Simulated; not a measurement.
## Collinear magnetic orders of CaRhO3

A self-consistent run ends on one state, which hangs on the start. Several orders of CaRhO3 are therefore started and their energies compared.

Method: PBE with U = 2 eV on Rh d; plane-wave spin-polarised DFT, collinear, default PAW files, self-consistent single point.

Most raw output is cut from this account.

### Step 1. Starting point

The structure is orthorhombic, space group Cmcm (No. 63). The conventional cell has a = 3.113 Å, b = 9.802 Å, c = 7.298 Å, α = 90.00°, β = 90.00°, γ = 90.00°. Ca has 8 O at 2.31 to 2.51 Å nearest. Rh has 6 O at 1.97 to 2.03 Å nearest. Nearest to O lie 2 Rh at 1.97 Å and 2 Ca at 2.31 Å. Nearest to O lie 2 Rh at 2.03 Å and 3 Ca at 2.44 to 2.51 Å. Farther neighbours and most contacts between anions are not listed.

### Step 2. Order 1, typed as ferro ++

A self-consistent run from these starting moments shows which magnetic state they lead to.

All moments start parallel, the simplest order.

input.yaml reads:

```yaml
crystal:
  lattice:
    - [1.5565709103, -4.9009609359, 0.0]
    - [1.5565709103, 4.9009609359, 0.0]
    - [0.0, 0.0, 7.2975860801]
  atoms:
    - { symbol: Ca, position: [0.74983703, 0.25016297, 0.25] }
    - { symbol: Ca, position: [0.25016297, 0.74983703, 0.75] }
    - { symbol: Rh, position: [0.0, 0.0, 0.5], spin: 1.0 }
    - { symbol: Rh, position: [0.0, 0.0, 0.0], spin: 1.0 }
    - { symbol: O, position: [0.07550895, 0.92449105, 0.25] }
    - { symbol: O, position: [0.92449105, 0.07550895, 0.75] }
    - { symbol: O, position: [0.37341133, 0.62658867, 0.44780441] }
    - { symbol: O, position: [0.62658867, 0.37341133, 0.55219559] }
    - { symbol: O, position: [0.37341133, 0.62658867, 0.05219559] }
    - { symbol: O, position: [0.62658867, 0.37341133, 0.94780441] }
magnetization:
  spin_polarized: true
kpoints:
  mp_grid: { grid: [8, 8, 4] }
hamiltonian:
  xc: pbe
  hubbard: { sites: [{ species: Rh, l: d, u_eff: 2.0 }] }
scf:
  occupations: { method: fermi_dirac, width: 0.05 }
checkpoint:
  write: ground.run
  compress: false
  write_wavefunctions: false
  write_every: 100000
```

Run with:

```console
> dft run input.yaml --threads 4 --pin off --max-ram 15360MiB --backend cpu --events-out ev --progress --plain --runs-dir out
```

Run time: 18 s. Hardware: 4 threads of Arm Neoverse V2, shared host; peak memory 0.95 GiB.

Site moment by atom:

| atom | site moment (μB) |
| --- | --- |
| Ca1 | 0.005 |
| Ca2 | 0.005 |
| Rh3 | 0.440 |
| Rh4 | 0.440 |
| O5 | 0.175 |
| O6 | 0.175 |
| O7 | 0.114 |
| O8 | 0.114 |
| O9 | 0.114 |
| O10 | 0.114 |

The run ends ferromagnetic, with moments up to 0.440 μB.

### Step 3. Run 2 (antiferro +−)

Now an order with opposed moments, at the same cutoff and smearing.

The shells start from the occupation matrices of the lowest run so far, in the hope that the orders share one orbital state.

input.yaml: that of step 2 with these lines changed.

```diff
@@ -9,3 +9,3 @@
     - { symbol: Rh, position: [0.0, 0.0, 0.5], spin: 1.0 }
-    - { symbol: Rh, position: [0.0, 0.0, 0.0], spin: 1.0 }
+    - { symbol: Rh, position: [0.0, 0.0, 0.0], spin: -1.0 }
     - { symbol: O, position: [0.07550895, 0.92449105, 0.25] }
@@ -22,5 +22,38 @@
   xc: pbe
-  hubbard: { sites: [{ species: Rh, l: d, u_eff: 2.0 }] }
+  hubbard:
+    occupation_matrices:
+      a2_more:
+        matrix:
+          - [0.6353, 0.0, 0.212, 0.0669, 0.0]
+          - [0.0, 0.9454, 0.0, 0.0, -0.1516]
+          - [0.212, 0.0, 0.8558, -0.0399, 0.0]
+          - [0.0669, 0.0, -0.0399, 0.9719, 0.0]
+          - [0.0, -0.1516, 0.0, 0.0, 0.5216]
+      a2_less:
+        matrix:
+          - [0.5998, 0.0, 0.1733, 0.0446, 0.0]
+          - [0.0, 0.6098, 0.0, 0.0, -0.0394]
+          - [0.1733, 0.0, 0.7995, -0.0636, 0.0]
+          - [0.0446, 0.0, -0.0636, 0.9567, 0.0]
+          - [0.0, -0.0394, 0.0, 0.0, 0.4669]
+      a3_more:
+        matrix:
+          - [0.6353, 0.0, -0.212, 0.0669, 0.0]
+          - [0.0, 0.9454, 0.0, 0.0, 0.1516]
+          - [-0.212, 0.0, 0.8558, 0.0399, 0.0]
+          - [0.0669, 0.0, 0.0399, 0.9719, 0.0]
+          - [0.0, 0.1516, 0.0, 0.0, 0.5216]
+      a3_less:
+        matrix:
+          - [0.5998, 0.0, -0.1733, 0.0446, 0.0]
+          - [0.0, 0.6098, 0.0, 0.0, 0.0394]
+          - [-0.1733, 0.0, 0.7995, 0.0636, 0.0]
+          - [0.0446, 0.0, 0.0636, 0.9567, 0.0]
+          - [0.0, 0.0394, 0.0, 0.0, 0.4669]
+    sites:
+      - { site: 2, l: d, u_eff: 2.0, starting_ns: [{ spin: up, occupation_matrix: a2_more }, { spin: down, occupation_matrix: a2_less }] }
+      - { site: 3, l: d, u_eff: 2.0, starting_ns: [{ spin: up, occupation_matrix: a3_less }, { spin: down, occupation_matrix: a3_more }] }
 scf:
   occupations: { method: fermi_dirac, width: 0.05 }
+  lower_state_search: "off"
 checkpoint:
```

It took 20 s on 4 threads; peak memory 1 GiB.

Site moment by atom:

```csv
atom,site moment (μB)
Ca1,0.000
Ca2,0.000
Rh3,0.403
Rh4,-0.403
O5,0.000
O6,0.000
O7,0.082
O8,0.082
O9,-0.082
O10,-0.082
```

The run ends antiferromagnetic, with moments up to 0.403 μB, 6.35 meV an atom above the first run in free energy.

### Step 4. Run 3 (antiferro q=(1/2,1/2,0) +−+−)

Wavevectors q are in fractions of the reciprocal vectors of the first cell as typed.

The shells start from the occupation matrices of the lowest run so far, in the hope that the orders share one orbital state.

This order needs a doubled cell of 20 atoms.

input.yaml: that of step 3 with these lines changed.

```diff
@@ -2,15 +2,25 @@
   lattice:
-    - [1.5565709103, -4.9009609359, 0.0]
-    - [1.5565709103, 4.9009609359, 0.0]
+    - [3.1131418206, -9.8019218718, 0.0]
+    - [3.1131418206, 0.0, 0.0]
     - [0.0, 0.0, 7.2975860801]
   atoms:
+    - { symbol: Ca, position: [0.24983703, 0.25016297, 0.25] }
     - { symbol: Ca, position: [0.74983703, 0.25016297, 0.25] }
+    - { symbol: Ca, position: [0.75016297, 0.74983703, 0.75] }
     - { symbol: Ca, position: [0.25016297, 0.74983703, 0.75] }
     - { symbol: Rh, position: [0.0, 0.0, 0.5], spin: 1.0 }
-    - { symbol: Rh, position: [0.0, 0.0, 0.0], spin: -1.0 }
+    - { symbol: Rh, position: [0.5, 0.0, 0.5], spin: -1.0 }
+    - { symbol: Rh, position: [0.0, 0.0, 0.0], spin: 1.0 }
+    - { symbol: Rh, position: [0.5, 0.0, 0.0], spin: -1.0 }
+    - { symbol: O, position: [0.57550895, 0.92449105, 0.25] }
     - { symbol: O, position: [0.07550895, 0.92449105, 0.25] }
+    - { symbol: O, position: [0.42449105, 0.07550895, 0.75] }
     - { symbol: O, position: [0.92449105, 0.07550895, 0.75] }
+    - { symbol: O, position: [0.87341133, 0.62658867, 0.44780441] }
     - { symbol: O, position: [0.37341133, 0.62658867, 0.44780441] }
+    - { symbol: O, position: [0.12658867, 0.37341133, 0.55219559] }
     - { symbol: O, position: [0.62658867, 0.37341133, 0.55219559] }
+    - { symbol: O, position: [0.87341133, 0.62658867, 0.05219559] }
     - { symbol: O, position: [0.37341133, 0.62658867, 0.05219559] }
+    - { symbol: O, position: [0.12658867, 0.37341133, 0.94780441] }
     - { symbol: O, position: [0.62658867, 0.37341133, 0.94780441] }
@@ -19,3 +29,3 @@
 kpoints:
-  mp_grid: { grid: [8, 8, 4] }
+  mp_grid: { grid: [4, 8, 4] }
 hamiltonian:
@@ -53,4 +63,6 @@
     sites:
-      - { site: 2, l: d, u_eff: 2.0, starting_ns: [{ spin: up, occupation_matrix: a2_more }, { spin: down, occupation_matrix: a2_less }] }
-      - { site: 3, l: d, u_eff: 2.0, starting_ns: [{ spin: up, occupation_matrix: a3_less }, { spin: down, occupation_matrix: a3_more }] }
+      - { site: 4, l: d, u_eff: 2.0, starting_ns: [{ spin: up, occupation_matrix: a2_more }, { spin: down, occupation_matrix: a2_less }] }
+      - { site: 5, l: d, u_eff: 2.0, starting_ns: [{ spin: up, occupation_matrix: a2_less }, { spin: down, occupation_matrix: a2_more }] }
+      - { site: 6, l: d, u_eff: 2.0, starting_ns: [{ spin: up, occupation_matrix: a3_more }, { spin: down, occupation_matrix: a3_less }] }
+      - { site: 7, l: d, u_eff: 2.0, starting_ns: [{ spin: up, occupation_matrix: a3_less }, { spin: down, occupation_matrix: a3_more }] }
 scf:
```

It took 25 s on 4 threads; peak memory 1.8 GiB; 1.7 min of CPU time.

Site moment by atom:

```csv
atom,site moment (μB)
Ca1,0.006
Ca2,-0.006
Ca3,0.006
Ca4,-0.006
Rh5,0.438
Rh6,-0.438
Rh7,0.438
Rh8,-0.438
O9,-0.174
O10,0.174
O11,-0.174
O12,0.174
O13,0.105
O14,-0.105
O15,0.105
O16,-0.105
O17,0.105
O18,-0.105
O19,0.105
O20,-0.105
```

The run ends antiferromagnetic, with moments up to 0.438 μB, 0.478 meV an atom above the first run in free energy.

### Step 5. Start 4: antiferro q=(1/2,1/2,1/2) +−+−

To compare like with like, the orbital state of the lowest run so far is carried over.

The cell is doubled to 20 atoms to hold this order.

This run holds the same structure in another cell (c 7.298 → 8.927 Å, α 90.0 → 80.0°, β 90.0 → 54.8°).

input.yaml, the sections that differ from step 4:

```yaml
crystal:
  lattice:
    - [3.1131418206, -9.8019218718, 0.0]
    - [3.1131418206, 0.0, 0.0]
    - [1.5565709103, -4.9009609359, 7.2975860801]
  atoms:
    - { symbol: Ca, position: [0.12483703, 0.25016297, 0.25] }
    - { symbol: Ca, position: [0.62483703, 0.25016297, 0.25] }
    - { symbol: Ca, position: [0.37516297, 0.74983703, 0.75] }
    - { symbol: Ca, position: [0.87516297, 0.74983703, 0.75] }
    - { symbol: Rh, position: [0.75, 0.0, 0.5], spin: 1.0 }
    - { symbol: Rh, position: [0.25, 0.0, 0.5], spin: -1.0 }
    - { symbol: Rh, position: [0.0, 0.0, 0.0], spin: 1.0 }
    - { symbol: Rh, position: [0.5, 0.0, 0.0], spin: -1.0 }
    - { symbol: O, position: [0.45050895, 0.92449105, 0.25] }
    - { symbol: O, position: [0.95050895, 0.92449105, 0.25] }
    - { symbol: O, position: [0.04949105, 0.07550895, 0.75] }
    - { symbol: O, position: [0.54949105, 0.07550895, 0.75] }
    - { symbol: O, position: [0.649509125, 0.62658867, 0.44780441] }
    - { symbol: O, position: [0.149509125, 0.62658867, 0.44780441] }
    - { symbol: O, position: [0.850490875, 0.37341133, 0.55219559] }
    - { symbol: O, position: [0.350490875, 0.37341133, 0.55219559] }
    - { symbol: O, position: [0.847313535, 0.62658867, 0.05219559] }
    - { symbol: O, position: [0.347313535, 0.62658867, 0.05219559] }
    - { symbol: O, position: [0.652686465, 0.37341133, 0.94780441] }
    - { symbol: O, position: [0.152686465, 0.37341133, 0.94780441] }
kpoints:
  mp_grid: { grid: [8, 8, 8] }
# magnetization, hamiltonian, scf, checkpoint: as in step 4
```

Wall time 1.9 min (4 threads); peak memory 3.2 GiB; 7.3 min of CPU time.

The run ends antiferromagnetic, with moments up to 0.420 μB, 1.53 meV an atom above the first run in free energy.

### Step 6. Start 5: antiferro q=(0,0,1/2) +−+−

To compare like with like, the orbital state of the lowest run so far is carried over.

This order needs a doubled cell of 20 atoms.

This run holds the same structure in another cell (a 10.284 → 5.142 Å, b 3.113 → 5.142 Å, c 8.927 → 14.595 Å, α 80.0 → 90.0°, β 54.8 → 90.0°, γ 72.4 → 144.8°).

input.yaml, the sections that differ from step 5:

```yaml
crystal:
  lattice:
    - [1.5565709103, -4.9009609359, 0.0]
    - [1.5565709103, 4.9009609359, 0.0]
    - [0.0, 0.0, 14.5951721602]
  atoms:
    - { symbol: Ca, position: [0.74983703, 0.25016297, 0.125] }
    - { symbol: Ca, position: [0.74983703, 0.25016297, 0.625] }
    - { symbol: Ca, position: [0.25016297, 0.74983703, 0.375] }
    - { symbol: Ca, position: [0.25016297, 0.74983703, 0.875] }
    - { symbol: Rh, position: [0.0, 0.0, 0.25], spin: 1.0 }
    - { symbol: Rh, position: [0.0, 0.0, 0.75], spin: -1.0 }
    - { symbol: Rh, position: [0.0, 0.0, 0.0], spin: 1.0 }
    - { symbol: Rh, position: [0.0, 0.0, 0.5], spin: -1.0 }
    - { symbol: O, position: [0.07550895, 0.92449105, 0.125] }
    - { symbol: O, position: [0.07550895, 0.92449105, 0.625] }
    - { symbol: O, position: [0.92449105, 0.07550895, 0.375] }
    - { symbol: O, position: [0.92449105, 0.07550895, 0.875] }
    - { symbol: O, position: [0.37341133, 0.62658867, 0.223902205] }
    - { symbol: O, position: [0.37341133, 0.62658867, 0.723902205] }
    - { symbol: O, position: [0.62658867, 0.37341133, 0.276097795] }
    - { symbol: O, position: [0.62658867, 0.37341133, 0.776097795] }
    - { symbol: O, position: [0.37341133, 0.62658867, 0.026097795] }
    - { symbol: O, position: [0.37341133, 0.62658867, 0.526097795] }
    - { symbol: O, position: [0.62658867, 0.37341133, 0.473902205] }
    - { symbol: O, position: [0.62658867, 0.37341133, 0.973902205] }
kpoints:
  mp_grid: { grid: [8, 8, 2] }
# magnetization, hamiltonian, scf, checkpoint: as in step 5
```

The job ended after 47 s (4 threads; peak memory 1.8 GiB).

The run ends antiferromagnetic, with moments up to 0.421 μB, 1.32 meV an atom above the first run in free energy.

### Step 7. Energies of the orders

Lowest of the starts tried; no proof of the ground state. Ranking, by row:

| typed order | final state | order kept | energy over the lowest (meV an atom) | energy (meV a magnetic atom) | largest moment (μB) | net moment (μB a cell) | atoms |
| --- | --- | --- | --- | --- | --- | --- | --- |
| ferro ++ | ferromagnetic | yes | 0 | 0 | 0.44 | 1.998 | 10 |
| antiferro q=(1/2,1/2,0) +-+- | antiferromagnetic | yes | 0.478 | 2.391 | 0.438 | 0 | 20 |
| antiferro q=(0,0,1/2) +-+- | antiferromagnetic | yes | 1.315 | 6.577 | 0.421 | 0 | 20 |
| antiferro q=(1/2,1/2,1/2) +-+- | antiferromagnetic | yes | 1.532 | 7.661 | 0.42 | 0 | 20 |
| antiferro +- | antiferromagnetic | yes | 6.348 | 31.74 | 0.403 | 0 | 10 |

### Step 8. Do the couplings give these energies?

Couplings from a run on the lowest state (constrained moments), the nearest shells, then any above a tenth of the largest J:

```
 pair  distance (Å)  mean J (meV)  range within the shell (meV)
Rh–Rh          3.11          7.38                             0
Rh–Rh          3.65          7.38                             0
Rh–Rh          4.80         0.681                             0
Rh–Rh          5.14        0.0897                             0
Rh–Rh          6.23        -0.273                             0
Rh–Rh          6.31        0.0247                             0
Rh–Rh          6.77        0.0742                             0
Rh–Rh          7.22       -0.0622                             0
Rh–Rh          7.30         -3.40                             0
```

With E = −Σ J e·e over ordered pairs, summed pair by pair out to 11.85 Å, the orders cost (meV a magnetic atom):

| typed order | self-consistent | from the couplings |
| --- | --- | --- |
| ferro ++ | 0.0 | 0.0 |
| antiferro q=(1/2,1/2,0) +-+- | 2.4 | 2.4 |
| antiferro q=(0,0,1/2) +-+- | 6.6 | 6.0 |
| antiferro q=(1/2,1/2,1/2) +-+- | 7.7 | 7.0 |
| antiferro +- | 31.7 | 34.2 |

### Step 9. Results

- lowest state found: ferromagnetic (typed ferro ++)
- largest site moment in that state: 0.440 μB
- net moment a cell in that state: 2 μB
- next state: antiferromagnetic, 2.39 meV a magnetic atom higher

**Reading.** Of the runs that finished, the ferromagnetic state from the start «ferro ++» lies lowest, with moments up to 0.440 μB, 2.4 meV a magnetic atom below the next, an antiferromagnetic state. The couplings rank the orders as the self-consistent runs do; the largest miss is 2.50 meV, on an order at 31.7 meV. These are free energies at a smearing of 0.05 eV; extrapolated to zero width the step to the next state is 3.00 meV a magnetic atom.

To bear in mind: The k meshes of the cells are not all equivalent, which blurs small differences. Only free energies at a smearing of 0.05 eV are compared; with states at the Fermi level the differences shift at zero width. Only 5 distinct end states were reached, which is no proof of the ground state: further patterns and wavevectors are not in the ranking. The cell is a computed entry of a database, at its computed volume; whether it is the phase that this substance takes at low temperature was not checked, so the results belong to this structure alone. The self-consistent state leaves out spin–orbit coupling, though moments sit on 4d or 5d atoms.

[Logs and program files are shortened in this print: banners, set-up blocks, solver, clock and traceback lines can be left out without a mark of their own.]

[Logs are printed without paths, hosts, clocks, repeated set-up lines and the standing remarks that a program may print on its own settings, such as how far it seeks lower states.]

[Hosts, paths, dates, database ids (printed as entryN), source tags and the programs' standing remarks are cut or masked in the printed files.]

[Where a cell is said to come from a database of computed structures, the database is the Materials Project.]
